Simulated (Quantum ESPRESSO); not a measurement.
# AlP under biaxial strain, [111] free

How do the gap, the valleys and the masses of AlP change in a film strained to its substrate, grown along [111]? The cell was relaxed beforehand at this level; its volume lies 3.1 % over that of the starting entry.

Method: DFT PBE, scalar-relativistic, plane waves, PseudoDojo norm-conserving pseudopotentials, table sr-pbe-0.4.1-standard, in Quantum ESPRESSO 7.5.

The database entry behind the starting cell differs from later determinations by our own check (0.1 to 0.3 % short, probably kX units), so it need not match the best structure at ambient conditions.

### 1. Set-up

It takes space group F-43m (No. 216, cubic). Conventional cell: a = 5.506 Å, b = 5.506 Å, c = 5.506 Å, α = 90.00°, β = 90.00°, γ = 90.00°. Nearest to Al lie 4 P at 2.38 Å. Nearest to P lie 4 Al at 2.38 Å. Farther neighbours are not listed.

Structure file:

```cif
data_structure
_symmetry_space_group_name_H-M 'F-43m'
_symmetry_Int_Tables_number 216
_cell_length_a 5.5065
_cell_length_b 5.5065
_cell_length_c 5.5065
_cell_angle_alpha 90.000
_cell_angle_beta 90.000
_cell_angle_gamma 90.000
_cell_volume 166.96
loop_
_atom_site_label
_atom_site_type_symbol
_atom_site_symmetry_multiplicity
_atom_site_Wyckoff_symbol
_atom_site_fract_x
_atom_site_fract_y
_atom_site_fract_z
_atom_site_occupancy
Al1 Al 4 a 0.00000 0.00000 0.00000 1
P1 P 4 c 0.25000 0.25000 0.25000 1
```

### 2. Ground state

The ground state of the cell from which the strained cells are made.

Input file scf.in:

```
&control
   calculation = 'scf'
   prefix = 'x'
   outdir = './tmp'
   pseudo_dir = './pseudo'
   tprnfor = .true.
   tstress = .true.
/
&system
   ibrav = 0
   nat = 2
   ntyp = 2
   ecutwfc = 44.0
   occupations = 'fixed'
   nbnd = 6
/
&electrons
   conv_thr = 1.0d-12
   mixing_beta = 0.7
   electron_maxstep = 100
/
ATOMIC_SPECIES
 Al     26.9815  Al.upf
 P      30.9738  P.upf
CELL_PARAMETERS angstrom
     0.000000000    2.753226799    2.753226799
     2.753226799    0.000000000    2.753226799
     2.753226799    2.753226799    0.000000000
ATOMIC_POSITIONS crystal
 Al     0.000000000   0.000000000   0.000000000
 P      0.750000000   0.750000000   0.750000000
K_POINTS automatic
 8 8 8 0 0 0
```

On the command line:

```sh
> OMP_NUM_THREADS=1 mpirun -n 4 pw.x -nk 4 -in scf.in > scf.out
```

What it wrote:

```text
Program PWSCF v.7.5

     This program is part of the open-source Quantum ESPRESSO suite
     for quantum simulation of materials; please cite
         "P. Giannozzi et al., J. Phys.:Condens. Matter 21 395502 (2009);
         "P. Giannozzi et al., J. Phys.:Condens. Matter 29 465901 (2017);
         "P. Giannozzi et al., J. Chem. Phys. 152 154105 (2020);
     in publications or presentations arising from this work. More details at

     Message from routine setup:
[...]
Total force =     0.000000     Total SCF correction =     0.000000

     Computing stress (Cartesian axis) and pressure

          total   stress  (Ry/bohr**3)                   (kbar)     P=        0.02
[...]
-0.00000000   0.00000015   0.00000000           -0.00        0.02        0.00
   0.00000000   0.00000000   0.00000015            0.00        0.00        0.02

     Writing all to output data dir ./tmp/x.save/ :
     XML data file, charge density, pseudopotentials, collected wavefunctions

   JOB DONE.
[key lines of the parts left out:]
!    total energy              =     -18.57755176 Ry
convergence has been achieved in  13 iterations
```

Run time: 2 s. Hardware: 4 MPI ranks of Arm Neoverse V2, shared host; peak memory 0.08 GiB.

This step gave:

```
free energy                  : -252.7605 eV
energy per atom              : -126.3802 eV
volume per atom              : 20.87 Å³
pressure                     : 0.002 GPa
gap on the ground-state mesh : 1.625 eV
```

At this level the gap is 1.63 eV on the k-mesh of the self-consistent run, which can miss the band edges.

### 3. Cell, strain +0 %

The unstrained member of the series.

Edit scf.in of step 2 so:

```diff
@@ -13,7 +13,8 @@
    ecutwfc = 44.0
-   occupations = 'fixed'
-   nbnd = 6
+   occupations = 'smearing'
+   smearing = 'gaussian'
+   degauss = 0.001
 /
 &electrons
-   conv_thr = 1.0d-12
+   conv_thr = 1.0d-10
    mixing_beta = 0.7
```

What it wrote:

```text
[banner, memory and clock lines left out]
Program PWSCF v.7.5

     Message from routine setup:
     using ibrav=0 with symmetry is DISCOURAGED, use correct ibrav instead

     G-vector sticks info

     bravais-lattice index     =            0
     lattice parameter (alat)  =       7.3579  a.u.
     unit-cell volume          =     281.6778 (a.u.)^3
     number of atoms/cell      =            2
     number of atomic types    =            2
[...]
Total force =     0.000000     Total SCF correction =     0.000000

     Computing stress (Cartesian axis) and pressure

          total   stress  (Ry/bohr**3)                   (kbar)     P=        0.02
   0.00000016  -0.00000000   0.00000000            0.02       -0.00        0.00
  -0.00000000   0.00000016   0.00000000           -0.00        0.02        0.00
   0.00000000   0.00000000   0.00000016            0.00        0.00        0.02

     XML data file, charge density, pseudopotentials, collected wavefunctions
[key lines of the parts left out:]
!    total energy              =     -18.57755176 Ry
the Fermi energy is     5.9307 ev
convergence has been achieved in   8 iterations
```

The job ended after 1.7 s (4 MPI ranks; peak memory 0.08 GiB).

The pressure is 0.00 GPa.

The run ends at a pressure of 0.00 GPa.

### 4. Band edges, strain +0 %

Central differences along 13 directions give the curvature at each extremum. Two step lengths are used, which the caption names.

Input file bands.in:

```
&control
  verbosity = 'high'
   calculation = 'bands'
   prefix = 'x'
   outdir = './tmp'
   pseudo_dir = './pseudo'
/
&system
  nbnd = 12
   ibrav = 0
   nat = 2
   ntyp = 2
   ecutwfc = 44.0
   occupations = 'smearing'
   smearing = 'gaussian'
   degauss = 0.001
/
&electrons
  diago_full_acc = .true.
  diago_thr_init = 1.0d-9
   conv_thr = 1.0d-10
   mixing_beta = 0.7
   electron_maxstep = 100
/
ATOMIC_SPECIES
 Al     26.9815  Al.upf
 P      30.9738  P.upf
CELL_PARAMETERS angstrom
     0.000000000    2.753226799    2.753226799
     2.753226799    0.000000000    2.753226799
     2.753226799    2.753226799    0.000000000
ATOMIC_POSITIONS crystal
 Al     0.000000000   0.000000000   0.000000000
 P      0.750000000   0.750000000   0.750000000
K_POINTS crystal
 106
   0.000000000 -0.500000000 -0.500000000 1
   0.000000000 -0.482472414 -0.482472414 1
   0.017527586 -0.500000000 -0.482472414 1
   0.017527586 -0.482472414 -0.500000000 1
   0.012393875 -0.487606125 -0.475212250 1
  -0.012393875 -0.487606125 -0.500000000 1
   0.012393875 -0.475212250 -0.487606125 1
  -0.012393875 -0.500000000 -0.487606125 1
      [... 98 more points cut here ...]
```

On the command line:

```sh
> OMP_NUM_THREADS=1 mpirun -n 4 pw.x -nk 4 -in bands.in > bands.out
```

What it wrote:

```text
[banner, memory and clock lines left out]
Program PWSCF v.7.5

     Atomic positions and unit cell read from directory:
     ./tmp/x.save/

     Message from routine setup:
     using ibrav=0 with symmetry is DISCOURAGED, use correct ibrav instead

     G-vector sticks info

     bravais-lattice index     =            0
     lattice parameter (alat)  =       7.3579  a.u.
     unit-cell volume          =     281.6778 (a.u.)^3
     number of atoms/cell      =            2
     number of atomic types    =            2
     number of electrons       =         8.00
[...]
16.5074  16.8241  16.8241  17.4454

          k =-0.7071 0.0248 0.0000 (  1370 PWs)   bands (ev):

    -4.3213  -0.4264   2.7256   2.7285   6.4404   7.2942  15.5439  15.6099
    16.3025  16.6986  16.9562  17.5826

          k =-0.7071 0.0000 0.0248 (  1370 PWs)   bands (ev):

    -4.3213  -0.4264   2.7256   2.7285   6.4404   7.2942  15.5439  15.6099
    16.3025  16.6986  16.9562  17.5826

     [... levels at further points cut ...]
          k = 0.0107-0.0107-0.0107 (  1411 PWs)   bands (ev):

    -6.5707   4.7662   4.7888   4.7888   7.8800   9.3157   9.3189   9.3189
    13.5639  13.5639  14.9259  16.9387

     XML data file, pseudopotentials, collected wavefunctions
```

Run time: 4.9 s. Hardware: 4 MPI ranks; peak memory 0.08 GiB.

Principal masses from central differences at 0.008 and 0.03 1/Å; none where several bands meet, where no mass tensor could be fitted or where the gap at the point is too small for a parabola; 0.04 and 0.08 1/Å away from Γ, extrapolated to zero step, since the plane-wave count jumps with k. Band extrema:

```csv
band,point,k1,k2,k3,valleys in the zone,degeneracy,E - E_VBM (eV),direct gap there (eV),m1 (m_e),m2 (m_e),m3 (m_e),DOS mass of one valley (m_e),conductivity mass (m_e),non-parabolicity (1/eV)
conduction,X,0,0.5,0.5,3,1,1.625,3.677,0.252,0.252,0.809,0.372,0.327,-
valence,Γ,0,0,0,1,3,0,3.07,-,-,-,-,-,-
```

The gap is 1.625 eV. Spin–orbit coupling, left out, would remix the top valence bands.

### 5. Cell, strain -0.5 %

The strain in the plane is imposed. The free axis is adjusted in a few runs until its stress vanishes, with the ions relaxed where symmetry leaves them free; the last run is shown.

The cell differs from the one that the last finished run ended in (α 60.0 → 59.7°, β 60.0 → 59.7°, γ 60.0 → 59.7°).

Input file relax.in:

```
&control
   calculation = 'relax'
   prefix = 'x'
   outdir = './tmp'
   pseudo_dir = './pseudo'
   tprnfor = .true.
   tstress = .true.
   forc_conv_thr = 1.5d-04
   etot_conv_thr = 1.0d-06
   nstep = 40
/
&system
   ibrav = 0
   nat = 2
   ntyp = 2
   ecutwfc = 44.0
   occupations = 'smearing'
   smearing = 'gaussian'
   degauss = 0.001
/
&electrons
   conv_thr = 1.0d-10
   mixing_beta = 0.7
   electron_maxstep = 100
/
&ions
/
ATOMIC_SPECIES
 Al     26.9815  Al.upf
 P      30.9738  P.upf
CELL_PARAMETERS angstrom
     0.013839553    2.753300218    2.753300218
     2.753300218    0.013839553    2.753300218
     2.753300218    2.753300218    0.013839553
ATOMIC_POSITIONS crystal
 Al     0.000000000   0.000000000   0.000000000
 P      0.750000000   0.750000000   0.750000000
K_POINTS automatic
 8 8 8 0 0 0
```

On the command line:

```sh
> OMP_NUM_THREADS=1 mpirun -n 4 pw.x -nk 4 -in relax.in > relax.out
```

What it wrote:

```text
[banner, memory and clock lines left out]
Program PWSCF v.7.5

     Message from routine setup:
     using ibrav=0 with symmetry is DISCOURAGED, use correct ibrav instead

     G-vector sticks info

     bravais-lattice index     =            0
     lattice parameter (alat)  =       7.3582  a.u.
     unit-cell volume          =     279.5764 (a.u.)^3
     number of atoms/cell      =            2
     number of atomic types    =            2
[...]
bfgs converged in   4 scf cycles and   3 bfgs steps
     (criteria: energy <  1.0E-06 Ry, force <  1.5E-04 Ry/Bohr)

     End of BFGS Geometry Optimization

     Final energy             =     -18.5774620593 Ry

     File ./tmp/x.bfgs deleted, as requested
Begin final coordinates

ATOMIC_POSITIONS (crystal)
Al              -0.0003692011       -0.0003692011       -0.0003692011
P                0.7503692011        0.7503692011        0.7503692011
End final coordinates

     XML data file, charge density, pseudopotentials, collected wavefunctions
[key lines of the parts left out:]
!    total energy              =     -18.57746206 Ry
the Fermi energy is     6.0197 ev
convergence has been achieved in   5 iterations
```

Wall time 6 s (4 MPI ranks); peak memory 0.21 GiB.

No atom moved by 0.005 Å in the relaxation.

With a free strain of +0.25 %, built into this cell, the stress on the free axis is gone.

### 6. Band edges, strain -0.5 %

Input file bands.in:

```
&control
  verbosity = 'high'
   calculation = 'bands'
   prefix = 'x'
   outdir = './tmp'
   pseudo_dir = './pseudo'
/
&system
  nbnd = 12
   ibrav = 0
   nat = 2
   ntyp = 2
   ecutwfc = 44.0
   occupations = 'smearing'
   smearing = 'gaussian'
   degauss = 0.001
/
&electrons
  diago_full_acc = .true.
  diago_thr_init = 1.0d-9
   conv_thr = 1.0d-10
   mixing_beta = 0.7
   electron_maxstep = 100
/
ATOMIC_SPECIES
 Al     26.9815  Al.upf
 P      30.9738  P.upf
CELL_PARAMETERS angstrom
     0.013839553    2.753300218    2.753300218
     2.753300218    0.013839553    2.753300218
     2.753300218    2.753300218    0.013839553
ATOMIC_POSITIONS crystal
 Al    -0.000369201  -0.000369201  -0.000369201
 P      0.750369201   0.750369201   0.750369201
K_POINTS crystal
 159
   0.000000000  0.500000000  0.500000000 1
   0.000088105  0.517528054  0.517528054 1
   0.017528054  0.500088105  0.517528054 1
   0.017528054  0.517528054  0.500088105 1
   0.012456505  0.512456505  0.524788411 1
  -0.012331906  0.512331906  0.500000000 1
   0.012456505  0.524788411  0.512456505 1
  -0.012331906  0.500000000  0.512331906 1
      [... 151 more points cut here ...]
```

On the command line:

```sh
> OMP_NUM_THREADS=1 mpirun -n 4 pw.x -nk 4 -in bands.in > bands.out
```

What it wrote:

```text
[banner, memory and clock lines left out]
Program PWSCF v.7.5

     Atomic positions and unit cell read from directory:
     ./tmp/x.save/

     Message from routine setup:
     using ibrav=0 with symmetry is DISCOURAGED, use correct ibrav instead

     G-vector sticks info

     bravais-lattice index     =            0
     lattice parameter (alat)  =       7.3582  a.u.
     unit-cell volume          =     279.5764 (a.u.)^3
     number of atoms/cell      =            2
     number of atomic types    =            2
     number of electrons       =         8.00
[...]
16.6635  16.9213  16.9269  17.5470

          k = 0.7089 0.0230-0.0018 (  1365 PWs)   bands (ev):

    -4.2674  -0.3808   2.7525   2.8120   6.4950   7.3645  15.6680  15.7442
    16.4345  16.7967  17.0777  17.6850

          k = 0.7089-0.0018 0.0230 (  1365 PWs)   bands (ev):

    -4.2674  -0.3808   2.7525   2.8120   6.4950   7.3645  15.6680  15.7442
    16.4345  16.7967  17.0777  17.6850

     [... levels at further points cut ...]
          k = 0.0740 0.0168-0.0289 (  1389 PWs)   bands (ev):

    -6.4972   4.5113   4.7424   4.8128   8.2825   9.3047   9.5193   9.5906
    13.2960  13.6516  15.2760  16.9856

     XML data file, pseudopotentials, collected wavefunctions
```

Elapsed: 7.3 s, on 4 MPI ranks; peak memory 0.21 GiB; 29 s of CPU time.

Principal masses from central differences at 0.008 and 0.03 1/Å; none where several bands meet, where no mass tensor could be fitted or where the gap at the point is too small for a parabola; 0.04 and 0.08 1/Å away from Γ, extrapolated to zero step, since the plane-wave count jumps with k; further search points (duplicates, points on the flank of a listed extremum, points without a mass tensor) are left out. Band extrema:

```
      band  point  k1   k2   k3  valleys in the zone  degeneracy  E - E_VBM (eV)  direct gap there (eV)  m1 (m_e)  m2 (m_e)  m3 (m_e)  DOS mass of one valley (m_e)  conductivity mass (m_e)  non-parabolicity (1/eV)
conduction      X   0  0.5  0.5                    3           1           1.588                  3.646     0.236     0.268     0.801                          0.37                    0.326                        -
   valence      Γ   0    0    0                    1           2               0                  3.107         -         -         -                             -                        -                        -
```

The gap is 1.588 eV, -37 meV against the first member of the series.

### 7. Cell, strain +0.5 %

The cell differs from the one that the last finished run ended in (α 59.7 → 60.3°, β 59.7 → 60.3°, γ 59.7 → 60.3°).

Edit relax.in of step 5 so:

```diff
@@ -31,5 +31,5 @@
 CELL_PARAMETERS angstrom
-     0.013839553    2.753300218    2.753300218
-     2.753300218    0.013839553    2.753300218
-     2.753300218    2.753300218    0.013839553
+    -0.013839553    2.753153380    2.753153380
+     2.753153380   -0.013839553    2.753153380
+     2.753153380    2.753153380   -0.013839553
 ATOMIC_POSITIONS crystal
```

On the command line:

```sh
> OMP_NUM_THREADS=1 mpirun -n 4 pw.x -nk 4 -in relax.in > relax.out
```

What it wrote:

```text
[banner, memory and clock lines left out]
Program PWSCF v.7.5

     Message from routine setup:
     using ibrav=0 with symmetry is DISCOURAGED, use correct ibrav instead

     G-vector sticks info

     bravais-lattice index     =            0
     lattice parameter (alat)  =       7.3578  a.u.
     unit-cell volume          =     283.7789 (a.u.)^3
     number of atoms/cell      =            2
     number of atomic types    =            2
[...]
bfgs converged in   4 scf cycles and   3 bfgs steps
     (criteria: energy <  1.0E-06 Ry, force <  1.5E-04 Ry/Bohr)

     End of BFGS Geometry Optimization

     Final energy             =     -18.5774649802 Ry

     File ./tmp/x.bfgs deleted, as requested
Begin final coordinates

ATOMIC_POSITIONS (crystal)
Al               0.0003605250        0.0003605250        0.0003605250
P                0.7496394750        0.7496394750        0.7496394750
End final coordinates

     XML data file, charge density, pseudopotentials, collected wavefunctions
[key lines of the parts left out:]
!    total energy              =     -18.57746498 Ry
the Fermi energy is     5.8479 ev
convergence has been achieved in   5 iterations
```

It took 5.9 s on 4 MPI ranks; peak memory 0.21 GiB; 23 s of CPU time.

No atom moved by 0.005 Å in the relaxation.

With a free strain of -0.25 %, built into this cell, the stress on the free axis is gone.

### 8. Band edges, strain +0.5 %

Input file bands.in:

```
&control
  verbosity = 'high'
   calculation = 'bands'
   prefix = 'x'
   outdir = './tmp'
   pseudo_dir = './pseudo'
/
&system
  nbnd = 12
   ibrav = 0
   nat = 2
   ntyp = 2
   ecutwfc = 44.0
   occupations = 'smearing'
   smearing = 'gaussian'
   degauss = 0.001
/
&electrons
  diago_full_acc = .true.
  diago_thr_init = 1.0d-9
   conv_thr = 1.0d-10
   mixing_beta = 0.7
   electron_maxstep = 100
/
ATOMIC_SPECIES
 Al     26.9815  Al.upf
 P      30.9738  P.upf
CELL_PARAMETERS angstrom
    -0.013839553    2.753153380    2.753153380
     2.753153380   -0.013839553    2.753153380
     2.753153380    2.753153380   -0.013839553
ATOMIC_POSITIONS crystal
 Al     0.000360525   0.000360525   0.000360525
 P      0.749639475   0.749639475   0.749639475
K_POINTS crystal
 106
   0.000000000  0.500000000  0.500000000 1
  -0.000088105  0.517527119  0.517527119 1
   0.017527119  0.499911895  0.517527119 1
   0.017527119  0.517527119  0.499911895 1
   0.012331245  0.512331245  0.524787089 1
  -0.012455844  0.512455844  0.500000000 1
   0.012331245  0.524787089  0.512331245 1
  -0.012455844  0.500000000  0.512455844 1
      [... 98 more points cut here ...]
```

On the command line:

```sh
> OMP_NUM_THREADS=1 mpirun -n 4 pw.x -nk 4 -in bands.in > bands.out
```

What it wrote:

```text
[banner, memory and clock lines left out]
Program PWSCF v.7.5

     Atomic positions and unit cell read from directory:
     ./tmp/x.save/

     Message from routine setup:
     using ibrav=0 with symmetry is DISCOURAGED, use correct ibrav instead

     G-vector sticks info

     bravais-lattice index     =            0
     lattice parameter (alat)  =       7.3578  a.u.
     unit-cell volume          =     283.7789 (a.u.)^3
     number of atoms/cell      =            2
     number of atomic types    =            2
     number of electrons       =         8.00
[...]
16.3620  16.7218  16.7219  17.3537

          k = 0.7053 0.0266 0.0018 (  1389 PWs)   bands (ev):

    -4.3741  -0.4711   2.6442   2.7023   6.3834   7.2280  15.4037  15.4779
    16.1783  16.5980  16.8372  17.4894

          k = 0.7053 0.0018 0.0266 (  1389 PWs)   bands (ev):

    -4.3741  -0.4711   2.6442   2.7023   6.3834   7.2280  15.4037  15.4779
    16.1783  16.5980  16.8372  17.4894

     [... levels at further points cut ...]
          k = 0.0107-0.0107-0.0107 (  1411 PWs)   bands (ev):

    -6.5984   4.6792   4.7004   4.7568   7.7455   9.2069   9.2095   9.3027
    13.4862  13.4865  14.8065  16.8391

     XML data file, pseudopotentials, collected wavefunctions
```

It took 5.2 s on 4 MPI ranks; peak memory 0.21 GiB; 20 s of CPU time.

Principal masses from central differences at 0.008 and 0.03 1/Å; none where several bands meet, where no mass tensor could be fitted or where the gap at the point is too small for a parabola; 0.04 and 0.08 1/Å away from Γ, extrapolated to zero step, since the plane-wave count jumps with k. Band extrema:

```csv
band,point,k1,k2,k3,valleys in the zone,degeneracy,E - E_VBM (eV),direct gap there (eV),m1 (m_e),m2 (m_e),m3 (m_e),DOS mass of one valley (m_e),conductivity mass (m_e),non-parabolicity (1/eV)
conduction,X,0,0.5,0.5,3,1,1.598,3.645,0.238,0.271,0.815,0.374,0.329,-
valence,Γ,0,0,0,1,1,0,2.965,0.137,1.57,1.57,0.696,0.349,-
```

The gap is 1.598 eV, -27 meV against the first member of the series.

(Part 1 of 3 ends here.)

[Launcher and loader lines and one remark on files are left out of these logs.]

[Logs are printed without paths, hosts, clocks, repeated set-up lines and the standing remarks that a program may print on its own settings, such as how far it seeks lower states.]

[Hosts, paths, dates, database ids (printed as entryN), source tags and the programs' standing remarks are cut or masked in the printed files.]
